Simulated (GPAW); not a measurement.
## GaAs: plasmons and their dispersion

Wanted: the plasmon energy of GaAs and how it moves with q.

Calculated with GPAW 26.7.0; DFT, PBE, plane-wave PAW (GPAW data sets), scalar-relativistic, RPA, finite momentum transfer.

## (1) Starting point

It takes space group F-43m (No. 216, cubic). Conventional cell: a = 5.654 Å, b = 5.654 Å, c = 5.654 Å, α = 90.00°, β = 90.00°, γ = 90.00°. Nearest to As lie 4 Ga at 2.45 Å. Nearest to Ga lie 4 As at 2.45 Å. Farther neighbours are not listed.

## (2) Ground state

First the ground state: is it a metal or has it a gap?

This step: DFT, PBE, plane-wave PAW (GPAW data sets), scalar-relativistic, ground state (GPAW 26.7.0).

gs.py

```python
from ase import Atoms
from ase.dft.bandgap import bandgap
from gpaw import GPAW, PW, FermiDirac

atoms = Atoms(['As', 'Ga'],
              cell=[[0.000000000000, 2.826850000000, 2.826850000000],
                    [2.826850000000, 0.000000000000, 2.826850000000],
                    [2.826850000000, 2.826850000000, 0.000000000000]],
              scaled_positions=[[0.750000000000, 0.750000000000, 0.750000000000],
                                [0.000000000000, 0.000000000000, 0.000000000000]],
              pbc=[True, True, True])
atoms.calc = GPAW(mode=PW(500), xc='PBE', kpts={'size': (8, 8, 8), 'gamma': True},
                  occupations=FermiDirac(0.05), maxiter=150, txt='gs.txt')
print('energy (eV)', atoms.get_potential_energy())
print('Fermi level (eV)', atoms.calc.get_fermi_level())
print('valence electrons', atoms.calc.get_number_of_electrons())
print('gap (eV)', bandgap(atoms.calc, output=None)[0])
print('direct gap (eV)', bandgap(atoms.calc, direct=True, output=None)[0])
atoms.calc.write('gs.gpw')
```

Run with:

```sh
$ OMP_NUM_THREADS=1 python gs.py
```

Numbers of over 12 decimals in the logs are rounded to 6 here.

What it wrote:

```text
__  _  _
 | _ |_)|_||  |
 |__||  | ||/\| - 26.7.0

Versions:
  Python: 3.12.14
  ASE:    3.29.0
  Numpy:  2.5.5
  Scipy:  1.18.1
  Libxc:  7.0.0

Input parameters:
  mode=PW(ecut=500.0),
  kpts=MonkhorstPack(size=(8, 8, 8), gamma=True),
  maxiter=150,
  occupations=Occupations(name='fermi-dirac', width=0.05, fixmagmom=False),
  xc=XC(name='PBE')

Diagonalizing LCAO Hamiltonian
Converting LCAO to pw mode

[...]
|          1 |         4.921 |     1.997 |
|          2 |         4.921 |     1.997 |
[...]
|          6 |         8.695 |     0.000 |
|          7 |         8.695 |     0.000 |

Gap: 0.587 eV
Transition (v -> c):
  (s=0, k=0, n=3, [0.00, 0.00, 0.00]) -> (s=0, k=0, n=4, [0.00, 0.00, 0.00])
No difference between direct/indirect transitions

--- standard output ---
energy (eV) -8.228751
Fermi level (eV) 5.243737
valence electrons 8.0
gap (eV) 0.586717
direct gap (eV) 0.586717
[key lines of the parts left out:]
Converged in 8 steps
Free energy:      -8.228757
dipole moment: (-10.953537, -10.953537, -10.953537)  # |e|*Ang
```

Wall time 6.5 s (1 thread of Arm Neoverse V1, shared host); peak memory 0.13 GiB.

Read-outs, printed or worked out from the files:

| Property | Result |
| --- | --- |
| energy | -8.229 eV |
| Fermi energy | 5.244 eV |
| gap on the k-mesh | 0.5867 eV |
| direct gap on the mesh | 0.5867 eV |
| electrons | 8 |

There is a gap, 0.59 eV on this mesh (points off the mesh can give less).

## (3) Bands for the response

At the fixed density, many empty bands are solved on the mesh of the response, since the spectrum sums over them.

This step: DFT, PBE, plane-wave PAW (GPAW data sets), scalar-relativistic, bands at fixed density (GPAW 26.7.0).

nscf.py

```python
from ase.dft.bandgap import bandgap
from gpaw import GPAW, FermiDirac

calc = GPAW('gs.gpw').fixed_density(kpts={'size': (14, 14, 14), 'gamma': True}, nbands=49, convergence={'bands': 43},
                                    occupations=FermiDirac(0.001), txt='nscf.txt')
print('gap (eV)', bandgap(calc, output=None)[0])
print('direct gap (eV)', bandgap(calc, direct=True, output=None)[0])
print('top band over the Fermi level (eV)', min(calc.get_eigenvalues(kpt=k)[42] for k in range(len(calc.get_ibz_k_points()))) - calc.get_fermi_level())
calc.write('full.gpw', mode='all')
```

Run with:

```sh
$ OMP_NUM_THREADS=1 python nscf.py
```

What it wrote:

```text
Diagonalizing LCAO Hamiltonian
Converting LCAO to pw mode
convergence criteria:
- Maximum integral of absolute [eigenst]ate change: 4e-08 eV^2 / valence electron
maximum number of iterations: 150

SCF iterations
|iter     |      energy | eigst |  dens |
|iter:   1||             | +4.16 |       |
|iter:   2||             | +2.80 |       |
|iter:   3||             | +1.79 |       |
[...]
|iter:  12||             | -6.79 |       |
|iter:  13||             | -7.36 |       |
|iter:  14||             | -7.76c|       |
SCF steps: 14
  __  _  _
 | _ |_)|_||  |
 |__||  | ||/\| - 26.7.0

Versions:
  Python: 3.12.14
  ASE:    3.29.0
  Numpy:  2.5.5
  Scipy:  1.18.1
  Libxc:  7.0.0

Input parameters:
  mode=PW(ecut=500.0),
  convergence={'bands': 43},
  gpts=array([21, 21, 21]),
  kpts=MonkhorstPack(size=(14, 14, 14), gamma=True),
  maxiter=150,
  nbands=49,
  occupations=Occupations(name='fermi-dirac', width=0.001, fixmagmom=False),
  parallel={},
  xc=XC(name='PBE')

--- standard output ---
gap (eV) 0.586717
direct gap (eV) 0.586717
top band over the Fermi level (eV) 41.554616
```

Wall time 2.6 min (1 thread); peak memory 0.25 GiB.

## (4) Loss at finite momentum

The inverse dielectric function at finite momentum is what electrons and inelastic X-rays measure.

This step: DFT, PBE, plane-wave PAW (GPAW data sets), scalar-relativistic, RPA, finite momentum transfer (GPAW 26.7.0).

eels.py

```python
import numpy as np
from gpaw.response.df import DielectricFunction

df = DielectricFunction('full.gpw', frequencies={'type': 'nonlinear', 'domega0': 0.03, 'omega2': 8},
                        ecut=60,
                        eta=0.2,
                        nbands=43,
                        txt='df.txt')
for i, q_c in enumerate([[0.0714285714, 0.0000000000, 0.0000000000], [0.1428571429, 0.0000000000, 0.0000000000], [0.2142857143, 0.0000000000, 0.0000000000], [0.2857142857, 0.0000000000, 0.0000000000], [0.3571428571, 0.0000000000, 0.0000000000]]):
    df.get_eels_spectrum(xc='RPA', q_c=np.array(q_c), filename=f'eels_{i}.csv')
```

Run with:

```sh
$ OMP_NUM_THREADS=1 python eels.py
```

What it wrote:

```text
Using integrator: PointIntegrator
NonLinearFrequencyDescriptor(from 0.000 to 58.991 eV, 486 points)
Nonperiodic BCs:  [False False False]
Using integrator: PointIntegrator
NonLinearFrequencyDescriptor(from 0.000 to 58.991 eV, 486 points)
Nonperiodic BCs:  [False False False]

Calculating chi0 body with:
    Ground state adapter containing:
    Number of spins: 1
    Number of kpoints: 2744
    Number of irreducible kpoints: 104
    Number of completely occupied states: 4
    Number of partially occupied states: 4

    Linear response parametrization:
    q_c: [0.0714285714, 0.0, 0.0]
    Number of frequency points: 486
    Planewave cutoff: 60.0
    Number of bands: 43
    Number of planewaves: 58
    Broadening (eta): 0.2

Integrating chi0 body.

Symmetries of q_c:
    Direct symmetries (Uq -> q): 6
    Indirect symmetries (TUq -> q): 0
In total 6 allowed symmetries.

560 groups of equivalent kpoints. 79.591837% reduction.

Integral kind: spectral function
```

Wall time 2.3 min (1 thread); peak memory 0.28 GiB.

Numbers from this step:

```
centre of weight of the strongest loss peak in the window : 16.70 eV
```

The momentum lies along (-0.58, 0.58, 0.58); sum at mesh points, not converged in k. Table of loss function −Im 1/ε(q,E) by energy loss; read off at these points:

| energy loss (eV) | q = 0.14 Å⁻¹ | q = 0.27 Å⁻¹ | q = 0.41 Å⁻¹ | q = 0.55 Å⁻¹ | q = 0.69 Å⁻¹ |
| --- | --- | --- | --- | --- | --- |
| 0.0 | 0 | 0 | 0 | 0 | 0 |
| 2.0 | 0.0152 | 0.00963 | 0.00588 | 0.00481 | 0.00436 |
| 4.0 | 0.0517 | 0.0606 | 0.0474 | 0.0419 | 0.0325 |
| 6.0 | 0.0975 | 0.107 | 0.102 | 0.0941 | 0.0827 |
| 8.0 | 0.196 | 0.194 | 0.186 | 0.163 | 0.150 |
| 10.0 | 0.316 | 0.324 | 0.331 | 0.282 | 0.243 |
| 12.0 | 0.570 | 0.539 | 0.513 | 0.488 | 0.412 |
| 14.0 | 1.50 | 1.34 | 1.11 | 0.888 | 0.764 |
| 16.0 | 2.97 | 2.81 | 2.42 | 1.92 | 1.49 |
| 16.3 | 3.21 | 2.96 | 2.55 | 2.10 | 1.64 |
| 17.1 | 2.92 | 3.04 | 2.89 | 2.49 | 1.88 |
| 17.7 | 2.87 | 2.97 | 2.99 | 2.74 | 2.24 |
| 18.0 | 2.74 | 2.82 | 2.95 | 2.80 | 2.43 |
| 20.0 | 1.07 | 1.20 | 1.39 | 1.65 | 1.98 |
| 22.0 | 0.507 | 0.561 | 0.651 | 0.809 | 1.11 |
| 24.0 | 0.309 | 0.365 | 0.418 | 0.491 | 0.591 |
| 26.0 | 0.270 | 0.270 | 0.281 | 0.297 | 0.325 |
| 28.0 | 0.200 | 0.189 | 0.171 | 0.158 | 0.161 |
| 30.0 | 0.100 | 0.0950 | 0.0972 | 0.106 | 0.113 |
| 32.0 | 0.0648 | 0.0687 | 0.0732 | 0.0819 | 0.0928 |
| 34.0 | 0.0740 | 0.0788 | 0.0812 | 0.0824 | 0.0834 |
| 36.0 | 0.0401 | 0.0444 | 0.0492 | 0.0587 | 0.0657 |

The loss function −Im 1/ε(q,E) (q = 0.14 Å⁻¹) has its highest peak at 16.3 eV.

## (5) Loss with ALDA

ALDA on top of RPA lets exchange and correlation respond too.

This step: DFT, PBE, plane-wave PAW (GPAW data sets), scalar-relativistic, linear-response TDDFT with the ALDA kernel, finite momentum transfer (GPAW 26.7.0).

Changes to eels.py since step 4:

```diff
@@ -9,2 +9,2 @@
 for i, q_c in enumerate([[0.0714285714, 0.0000000000, 0.0000000000], [0.1428571429, 0.0000000000, 0.0000000000], [0.2142857143, 0.0000000000, 0.0000000000], [0.2857142857, 0.0000000000, 0.0000000000], [0.3571428571, 0.0000000000, 0.0000000000]]):
-    df.get_eels_spectrum(xc='RPA', q_c=np.array(q_c), filename=f'eels_{i}.csv')
+    df.get_eels_spectrum(xc='ALDA', q_c=np.array(q_c), filename=f'eels_{i}.csv')
```

Run with:

```sh
$ OMP_NUM_THREADS=1 python eels.py
```

What it wrote:

```text
Using integrator: PointIntegrator
NonLinearFrequencyDescriptor(from 0.000 to 58.991 eV, 486 points)
Nonperiodic BCs:  [False False False]
Using integrator: PointIntegrator
NonLinearFrequencyDescriptor(from 0.000 to 58.991 eV, 486 points)
Nonperiodic BCs:  [False False False]

Calculating chi0 body with:
    Ground state adapter containing:
    Number of spins: 1
    Number of kpoints: 2744
    Number of irreducible kpoints: 104
    Number of completely occupied states: 4
    Number of partially occupied states: 4

    Linear response parametrization:
    q_c: [0.0714285714, 0.0, 0.0]
    Number of frequency points: 486
    Planewave cutoff: 60.0
    Number of bands: 43
    Number of planewaves: 58
    Broadening (eta): 0.2

Integrating chi0 body.

Symmetries of q_c:
    Direct symmetries (Uq -> q): 6
    Indirect symmetries (TUq -> q): 0
In total 6 allowed symmetries.

560 groups of equivalent kpoints. 79.591837% reduction.

Integral kind: spectral function
```

Run time: 2.6 min. Hardware: 1 thread; peak memory 0.54 GiB.

Numbers from this step:

| Quantity | Value |
| --- | --- |
| centre of weight of the strongest loss peak in the window | 16.83 eV |

The momentum lies along (-0.58, 0.58, 0.58); sum at mesh points, not converged in k. The loss function −Im 1/ε(q,E) by energy loss; read off at these points:

```csv
energy loss (eV),q = 0.14 Å⁻¹,q = 0.27 Å⁻¹,q = 0.41 Å⁻¹,q = 0.55 Å⁻¹,q = 0.69 Å⁻¹
0.0,0,0,0,0,0
2.0,0.0145,0.00933,0.00591,0.00499,0.00464
4.0,0.0492,0.0584,0.0474,0.0436,0.0357
6.0,0.0931,0.105,0.104,0.101,0.0931
8.0,0.187,0.190,0.189,0.171,0.164
10.0,0.300,0.314,0.330,0.294,0.267
12.0,0.538,0.518,0.511,0.504,0.443
14.0,1.43,1.30,1.10,0.920,0.814
16.0,3.08,2.89,2.47,1.99,1.59
16.3,3.40,3.09,2.64,2.20,1.75
17.1,3.30,3.38,3.17,2.70,2.05
17.7,3.29,3.35,3.33,2.98,2.45
18.0,3.06,3.14,3.25,3.06,2.68
20.0,1.06,1.21,1.42,1.70,2.10
22.0,0.489,0.537,0.620,0.755,1.02
24.0,0.298,0.343,0.373,0.424,0.491
26.0,0.236,0.228,0.226,0.237,0.264
28.0,0.151,0.149,0.140,0.136,0.140
30.0,0.0753,0.0741,0.0806,0.0928,0.103
32.0,0.0544,0.0590,0.0650,0.0736,0.0838
34.0,0.0598,0.0642,0.0669,0.0700,0.0728
36.0,0.0305,0.0342,0.0375,0.0455,0.0528
```

The centre of weight of the strongest loss peak goes from 16.7 to 16.8 eV, at about the same cost with the bands' step included (this step alone took 2.6 min, against 2.3 min).

## (6) Results

```json
{
  "centre of weight of the strongest loss peak in the window (loss at finite momentum, q = 0.14 per Å)": "16.7 eV",
  "centre of weight of the strongest loss peak in the window (loss with ALDA, q = 0.14 per Å)": "16.8 eV"
}
```

The centre of weight of the loss peak changes by under 1 % in “loss with ALDA”. At q = 0.14 Å⁻¹ the loss function has distinct maxima near 16.3 eV. Loss at finite momentum: the centre of weight of the main loss peak, taken over the points above half height, moves from 16.7 eV at q = 0.14 Å⁻¹ to 18.5 eV at 0.69 Å⁻¹. Loss with ALDA: the centre of weight of the main loss peak, taken over the points above half height, moves from 16.8 eV at q = 0.14 Å⁻¹ to 18.5 eV at 0.69 Å⁻¹. Heights and fine structure depend on the k-mesh and the broadening typed. The window ends at 36 eV, and stronger loss can lie above it. Excitons are missing, and the PBE gap sets the onset of loss too low as a rule.

[Machine, clock and banner lines and Python warnings are left out of the logs.]

[Logs are printed without paths, hosts, clocks, repeated set-up lines and the standing remarks that a program may print on its own settings, such as how far it seeks lower states.]

[Hosts, paths, dates, database ids (printed as entryN), source tags and the programs' standing remarks are cut or masked in the printed files.]
